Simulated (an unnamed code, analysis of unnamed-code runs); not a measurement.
# A hop of Cs in Cs2S (Pnma), charge −1, part 3 of 3

Wanted: path and barrier of a jump of Cs in Cs2S (Pnma) at charge −1. The case: V_Cs hop (3.9 Å), in a cell of 48 host atoms with 1 Cs taken out.

unnamed code; plane-wave PAW DFT, PBEsol; nudged elastic band between two relaxed defect structures at fixed charge in a uniform background.

So far, barrier forward (eV): step 4 (nudged elastic band, charge −1) 0.368.

**5. Single point at the top of the path, PBEsol**

A single point at the top of the band gives the levels near the gap and the populations there.

This step: plane-wave PAW DFT, PBEsol; single point of a defect supercell on a structure of the PBEsol path.

The input, qm1.top.probe/input.yaml:

```yaml
crystal:
  lattice:
    - [-8.50491852, 5.28657313, 10.28257706]
    - [8.50491852, -5.28657313, 10.28257706]
    - [8.50491852, 5.28657313, -10.28257706]
  atoms:
    - { symbol: Cs, position: [0.01137909, 0.40456187, 0.07839772] }
    - { symbol: Cs, position: [0.08075217, 0.88958222, 0.63777478] }
[... 1 atom line left out ...]
    - { symbol: Cs, position: [0.52868639, 0.89755458, 0.09958357] }
[... 1 atom line left out ...]
    - { symbol: Cs, position: [0.47182206, 0.60333651, 0.39919759] }
[... 3 atom lines left out ...]
    - { symbol: Cs, position: [0.4650627, 0.56681915, 0.88081185] }
[... 5 atom lines left out ...]
    - { symbol: Cs, position: [0.53765498, 0.93040496, 0.62429412] }
[... 9 atom lines left out ...]
    - { symbol: Cs, position: [0.15259396, 0.70945933, 0.28764805] }
[... 2 atom lines left out ...]
    - { symbol: Cs, position: [0.49960025, 0.74639722, 0.75212268] }
[... 1 atom line left out ...]
    - { symbol: Cs, position: [0.84508648, 0.79094583, 0.21026519] }
[... 1 atom line left out ...]
    - { symbol: S, position: [0.20464867, 0.92045792, 0.5165214] }
[... 1 atom line left out ...]
    - { symbol: S, position: [0.71013068, 0.96087659, 0.04960677] }
[... 1 atom line left out ...]
    - { symbol: S, position: [0.28833243, 0.53873921, 0.44541475] }
[... 1 atom line left out ...]
    - { symbol: S, position: [0.78971011, 0.57954838, 0.97867341] }
[... 5 atom lines left out ...]
    - { symbol: S, position: [0.19923318, 0.6854688, 0.76288801] }
[... 1 atom line left out ...]
    - { symbol: S, position: [0.68200767, 0.67354041, 0.24927986] }
total_charge: -1
basis:
  ecutwfc: 420
  xc_grid: 2
hamiltonian:
  xc: pbesol
kpoints:
  mp_grid: { grid: [1, 1, 1] }
scf:
  occupations: { method: fixed }
  max_iter: 60
output:
  forces: true
  eigenvalues: true
  eigenstates: { localisation: true }
  populations: true
  write_density: true
  write_potential: true
  volumetric_format: npy
  elf: true
checkpoint:
  write: "../qm1.top.probe.run"
  compress: false
  write_wavefunctions: false
  write_every: 100000
```

Command:

```sh
$ dft run input.yaml --threads 4 --pin off --max-ram 7536MiB --backend cpu --events-out ev --progress --plain --runs-dir out
```

Numbers of over 12 decimals in the logs are rounded to 6 here.

What it wrote:

```text
[...]
Crystal: 47 atoms, lattice volume = 1849.296 Å³
Basis set: ecut = 420 eV, 36123 PW (Γ), exchange–correlation on 192×192×192 points (8 copies of the dense FFT grid, shifted against one another)
Bands: 235, of which v1, the nominal top of the filled ones, is band 188 counted from 1 (187 counted from 0)
Symmetry: 1 space group operations
[...]
k-points: 1
[...]
SCF iter   1: F=—  HF=-187360.866613 eV  |F-HF|=—  |Δ(HF+E_count)|=         —  Δρ=3.54e-3  dr2=4.90e-1  ethr=1.77e-3  ⟨swp⟩=6.0  Hψ=874  notcnv=0  defer=45
[...]
SCF iter   8: F=-187360.767807 eV  HF=-187360.767807 eV  |F-HF|=9.55e-9  |Δ(HF+E_count)|=   1.94e-7  Δρ=7.59e-7  dr2=2.22e-8  ethr=2.66e-11  ⟨swp⟩=26.0  Hψ=2591  notcnv=0
SCF 1 converged in 8 iterations: F = -187360.767807 eV  dr2 = 2.22e-8
[...]
SCF converged after 8 iterations
Free energy (F): -187360.767807 eV
[...]
[... 1 atom left out ...]
  atom  33  S      0.00038915     0.00238166     0.00158557
  [... 1 atom left out ...]
  atom  35  S      0.00081756     0.00247892     0.00258537
  [... 1 atom left out ...]
  atom  37  S      0.00010095    -0.00051451    -0.00421930
  [... 1 atom left out ...]
  atom  39  S     -0.00399234     0.00017779    -0.00062506
  [... 8 atoms left out ...]
  max |Σ_I F_I| component: 1.23e-6 eV/Å
--- Band table (eV) ---
[...]
--- Löwdin populations: 47 sites ---
  site symbol       q [e]
     0     Cs      8.2352
     1     Cs      8.2396
  [... 1 atom left out ...]
     3     Cs      8.2424
  [... 5 atoms left out ...]
     9     Cs      8.2343
  [... 5 atoms left out ...]
    15     Cs      8.2364
  [... 9 atoms left out ...]
    25     Cs      8.2419
  [... 2 atoms left out ...]
    28     Cs      8.2375
  [... 1 atom left out ...]
    30     Cs      8.2413
  [... 1 atom left out ...]
    32      S      7.2399
  [... 1 atom left out ...]
    34      S      7.2639
  [... 1 atom left out ...]
    36      S      7.2641
  [... 1 atom left out ...]
    38      S      7.2392
  [... 8 atoms left out ...]
  spilling = 0.012360 (of n_electrons = 376.000000)
[key lines of the parts left out:]
Fermi energy:    5.040359 eV
```

Run time: 16 s. Hardware: 4 threads of Arm Neoverse V2, shared host; peak memory 1.8 GiB.

Numbers from this step:

```yaml
free_energy: -187360.7678 eV
```

States next to the filling edge at the first k-point, on the run's own zero (eigenstates.tsv). The participation number counts the atoms that a state is spread over, of 47; bands count from 0.

| spin | band | energy (eV) | occupation | participation | largest share on | share |
| --- | --- | --- | --- | --- | --- | --- |
| both | 182 | 4.903 | 2.00 | 12.6 | S32 | 0.15 |
| both | 183 | 4.913 | 2.00 | 17.9 | S32 | 0.09 |
| both | 184 | 4.921 | 2.00 | 16.5 | S42 | 0.12 |
| both | 185 | 4.939 | 2.00 | 12.5 | S38 | 0.16 |
| both | 186 | 4.985 | 2.00 | 17.1 | S42 | 0.10 |
| both | 187 | 5.040 | 2.00 | 4.3 | S35 | 0.35 |
| both | 188 | 7.189 | 0.00 | 42.1 | Cs29 | 0.05 |
| both | 189 | 7.720 | 0.00 | 41.0 | Cs13 | 0.04 |
| both | 190 | 8.143 | 0.00 | 32.4 | Cs29 | 0.06 |
| both | 191 | 8.206 | 0.00 | 18.2 | Cs29 | 0.17 |
| both | 192 | 8.251 | 0.00 | 35.1 | Cs13 | 0.05 |

Under PBEsol at the zone centre alone, the highest filled state is spread over 4 of 47 atoms, and the lowest empty one, 2.15 eV above it, is spread over 42 of 47 atoms.

Löwdin populations of the atoms near the centre, and their excess over far atoms of the same element, which can also hold differences between inequivalent host sites (the log counts sites from 0):

| atom | distance from the centre (Å) | electrons | excess |
| --- | --- | --- | --- |
| Cs29 | 0.07 | 8.238 | -0.002 |
| S35 | 3.26 | 7.264 | 0.020 |
| S37 | 3.28 | 7.264 | 0.020 |
| Cs16 | 3.81 | 8.236 | -0.003 |
| Cs10 | 3.88 | 8.234 | -0.005 |
| S39 | 4.29 | 7.239 | -0.005 |
| Cs31 | 4.32 | 8.241 | 0.002 |
| S33 | 4.34 | 7.240 | -0.004 |

Valence density in the ab plane at fractional z = 0.750, through the centre, with atoms of Cs and S within 0.45 Å of it. It is the smooth field of the valence electrons, not physical close to the nuclei.

Values in units of 1e-1 e/Å³, 13 rows by 16 columns, each cell a mean:
```
0.2 1.2 4.2 2.3 0.4 0.5 0.5 0.2 0.4 2.5 3.4 0.8 0.5 1.2 1.3 0.3
0.2 1.0 3.6 2.0 0.2 0.1 0.2 0.4 0.5 0.6 0.7 1.0 5.0 5.9 1.5 0.3
0.4 0.4 1.0 0.9 0.3 0.1 1.2 6.8 7.1 1.8 0.2 1.4 8.0 8.4 2.8 0.5
0.4 1.2 6.6 7.3 2.0 0.3 2.0 8.3 8.0 3.2 0.2 0.4 1.8 2.4 0.8 0.4
0.3 1.2 6.9 7.8 2.4 0.4 0.5 1.9 2.3 0.5 0.1 0.1 0.9 2.2 1.0 0.3
0.2 0.6 1.3 1.3 0.7 1.8 1.9 0.4 0.2 0.2 0.3 0.3 2.2 5.8 2.3 0.3
0.5 3.8 4.6 0.9 0.4 1.9 2.1 0.4 0.2 1.1 1.8 0.6 0.5 1.2 0.6 0.2
0.6 3.3 4.1 1.0 1.3 1.7 0.7 0.2 0.2 1.1 2.1 0.7 0.2 0.6 0.7 0.3
0.3 0.5 0.5 1.2 7.3 7.9 3.1 0.4 0.3 0.3 0.4 0.3 0.9 6.5 7.9 2.0
0.8 4.5 4.8 1.6 5.5 7.1 2.3 0.4 0.3 0.9 3.7 3.8 1.4 6.1 8.2 2.0
1.5 8.8 9.8 2.1 0.6 0.7 0.4 0.3 0.4 2.0 8.6 8.6 2.4 0.7 0.8 0.4
0.4 1.7 2.1 0.5 0.4 1.3 1.1 0.3 0.2 0.8 3.5 3.8 1.1 1.8 2.1 0.6
0.2 0.3 0.5 0.3 0.6 2.5 2.1 0.4 0.2 1.1 1.4 0.5 0.6 4.5 5.9 1.2
```
Columns run along a (14.4 Å), rows up along b (14.4 Å). Atoms in or near the plane, at fractional coordinates: Cs at (0.50, 0.75), S at (0.32, 0.31), S at (0.80, 0.81), S at (0.20, 0.69), S at (0.68, 0.18).

ELF in the ab plane at fractional z = 0.750, through the centre, with atoms of Cs and S within 0.45 Å of it. It is the smooth field of the valence electrons, not physical close to the nuclei.

Values, 13 rows by 16 columns, each cell a mean:
```
0.02 0.33 0.73 0.58 0.06 0.07 0.06 0.02 0.12 0.73 0.79 0.23 0.16 0.27 0.32 0.10
0.03 0.29 0.70 0.57 0.07 0.02 0.03 0.12 0.12 0.18 0.22 0.32 0.77 0.75 0.51 0.07
0.06 0.07 0.28 0.32 0.21 0.03 0.40 0.77 0.74 0.45 0.07 0.64 0.71 0.57 0.66 0.08
0.04 0.40 0.77 0.71 0.71 0.14 0.51 0.65 0.56 0.68 0.04 0.31 0.54 0.55 0.26 0.05
0.06 0.47 0.75 0.67 0.65 0.11 0.10 0.41 0.48 0.16 0.01 0.02 0.29 0.48 0.24 0.05
0.02 0.15 0.32 0.41 0.17 0.52 0.62 0.13 0.02 0.03 0.04 0.04 0.61 0.85 0.58 0.05
0.19 0.76 0.76 0.25 0.08 0.52 0.62 0.17 0.03 0.20 0.36 0.12 0.12 0.28 0.12 0.02
0.11 0.65 0.73 0.23 0.41 0.43 0.24 0.04 0.03 0.32 0.58 0.23 0.03 0.20 0.19 0.04
0.04 0.08 0.09 0.39 0.75 0.58 0.73 0.12 0.05 0.04 0.12 0.10 0.26 0.84 0.81 0.38
0.17 0.72 0.68 0.29 0.75 0.73 0.61 0.07 0.03 0.30 0.73 0.71 0.28 0.74 0.85 0.44
0.32 0.83 0.84 0.46 0.21 0.31 0.11 0.05 0.06 0.60 0.63 0.59 0.59 0.14 0.23 0.06
0.07 0.37 0.51 0.17 0.10 0.41 0.31 0.04 0.04 0.34 0.65 0.71 0.30 0.40 0.50 0.11
0.02 0.03 0.08 0.05 0.14 0.56 0.47 0.08 0.05 0.35 0.36 0.12 0.16 0.80 0.87 0.37
```
Columns run along a (14.4 Å), rows up along b (14.4 Å). Atoms in or near the plane, at fractional coordinates: Cs at (0.50, 0.75), S at (0.32, 0.31), S at (0.80, 0.81), S at (0.20, 0.69), S at (0.68, 0.18).

Electrostatic potential energy in the ab plane at fractional z = 0.750, through the centre, with atoms of Cs and S within 0.45 Å of it. With pseudopotentials it is smooth inside the atoms' cores, unlike the true potential.

Ten even steps from '0' (-21 eV) to '9' (10 eV), each cell a mean:
```
99988766788999889999998865567899988777889
99887533578999999999998876678999999999999
99887644678999999999999888889999878999999
98888888899999999988788889999995000389999
88999999999999998742113689999983000179999
88999999999999998400110378999998534799999
89999831137999998510100378999999999999998
89999500004999998753224789999999999999988
99999841137999998888888999999998877788888
99999999999998888889999999999988643468889
99998999999987767789999999999988743468899
98876678899987666789999998888998877788999
98752136889998888889999887778899999999999
99863346899999999999999887678899999999999
99987778999988899999999888888999988778899
99998899998400159999999999999999874212589
99988889997100028999999999999999851000268
88864457999632379999999999988999873101478
88510003799999999999999998300169998767889
98510002789999999999999997000038999988999
99864346889999999999999999621379999888999
99998888999988778889999999999999987667899
99999999999887667889999999999999875224689
99999988899888777899998877788999875334789
```
Columns run along a (14.4 Å; values clipped at the 3rd and 97th percentile), rows up along b (14.4 Å). Atoms in or near the plane, at fractional coordinates: Cs at (0.50, 0.75), S at (0.32, 0.31), S at (0.80, 0.81), S at (0.20, 0.69), S at (0.68, 0.18).

The distance between the highest filled and the lowest empty level goes from 2.22 eV at the start to 2.15 eV at the top.

**6. Outcome**

| Quantity | Value |
| --- | --- |
| barrier forward | 0.37 eV |
| barrier backward | 0.37 eV |
| end less start | 0.00 eV |
| hop length | 3.45 Å |
| band iterations, as the log counts them | 9 |

What this shows: The top of the band lies 0.37 eV above the start and 0.37 eV above the end, which are alike in energy and neighbours. With an assumed prefactor of 1e13 per second it gives one hop a second along this one path at about 140 K; whether such hops link up through the crystal wasn't checked. The order of the top as a saddle was not checked for all atoms, so a bent path could be lower. No image-charge correction is applied; it largely cancels along a path if the charge stays localised alike. Keep in mind: sampling at the zone centre alone can move energies of charged and open-shell states by tenths of an eV or more in cells of this size; spin–orbit coupling, which can matter with heavy atoms, is left out.

[Logs are printed without paths, hosts, clocks, repeated set-up lines and the standing remarks that a program may print on its own settings, such as how far it seeks lower states.]

[Hosts, paths, dates, database ids (printed as entryN), source tags and the programs' standing remarks are cut or masked in the printed files.]
